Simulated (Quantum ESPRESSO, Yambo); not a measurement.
A series of runs on NaCl (Fm-3m).

The database entry behind the starting cell differs from later determinations by our own check (an axis about 0.4 % short against later determinations), so it need not match the best structure at ambient conditions.

```
Na Cl
1.0
     0.00000    2.81000    2.81000
     2.81000    0.00000    2.81000
     2.81000    2.81000    0.00000
Na Cl
1 1
Direct
  0.00000 0.00000 0.00000
  0.50000 0.50000 0.50000
```

The cell and positions come from the Crystallography Open Database and are kept as given unless a step says otherwise.

Binding of the lowest exciton below the direct gap on several meshes. The term is the screened Coulomb energy of one cell of the mesh. Program: Yambo 5.3.0.

```tsv
run	mesh cell's Coulomb term (eV)	binding (eV)
12×12×12	0.4192	0.879
10×10×10	0.503	0.877
8×8×8	0.6288	0.885
4×4×4	1.244	1.227
```

Fit the values against the mesh cell's Coulomb term by a straight line and predict the withheld run, 6×6×6 (mesh cell's Coulomb term = 0.8384). How good is the prediction?

Least squares: the means are x = 0.6988 and y = 0.967 eV; Σ(x − x̄)(y − ȳ) = 0.1898 and Σ(x − x̄)² = 0.4188, so the slope is 0.4532.

binding: 0.650 +0.4532 x eV, with an r.m.s. residual of 0.032 eV. It predicts 1.030 eV; the run gave 0.956 eV, a miss of −0.074 eV, 21 % of the range of the series. The form is too simple for this series.

With all rows in place the slope between neighbours lies between -0.02897 and +0.6686, so the series is no line and its intercept is not to be trusted.

Limits: not at the basis limit; coarse k mesh.

Measured cost of this study's runs, whether or not they are used above (PBE, NaCl, 2 atoms, cutoff 76 Ry), all on 4 MPI ranks of Arm Neoverse V1, shared host:

| program | run | k-mesh | bands | wall time |
| --- | --- | --- | --- | --- |
| Quantum ESPRESSO's pw.x | SCF | 6×6×6 | – | 4.3 s |
| Quantum ESPRESSO's pw.x | states at fixed density | 6×6×6 | 18 | 2.6 s |
| Quantum ESPRESSO's pw.x | states at fixed density | 8×8×8 | 18 | 4.3 s |
| Quantum ESPRESSO's pw.x | states at fixed density | 10×10×10 | 18 | 6.4 s |
| Quantum ESPRESSO's pw.x | states at fixed density | 12×12×12 | 18 | 9.3 s |

Each time is that of one step. Some steps read the files of earlier runs, which need not all be listed here.

[Paths, hosts, dates, memory and timing lines, banners, echoed tables and standing remarks are left out of the program output.]

[Logs are printed without paths, hosts, clocks, repeated set-up lines and the standing remarks that a program may print on its own settings, such as how far it seeks lower states.]

[Runs of the session that timed out or met a known fault of the program may be left out.]

[Hosts, paths, dates, database ids (printed as entryN), source tags and the programs' standing remarks are cut or masked in the printed files.]

[This study's Quantum ESPRESSO runs used version 7.5.]
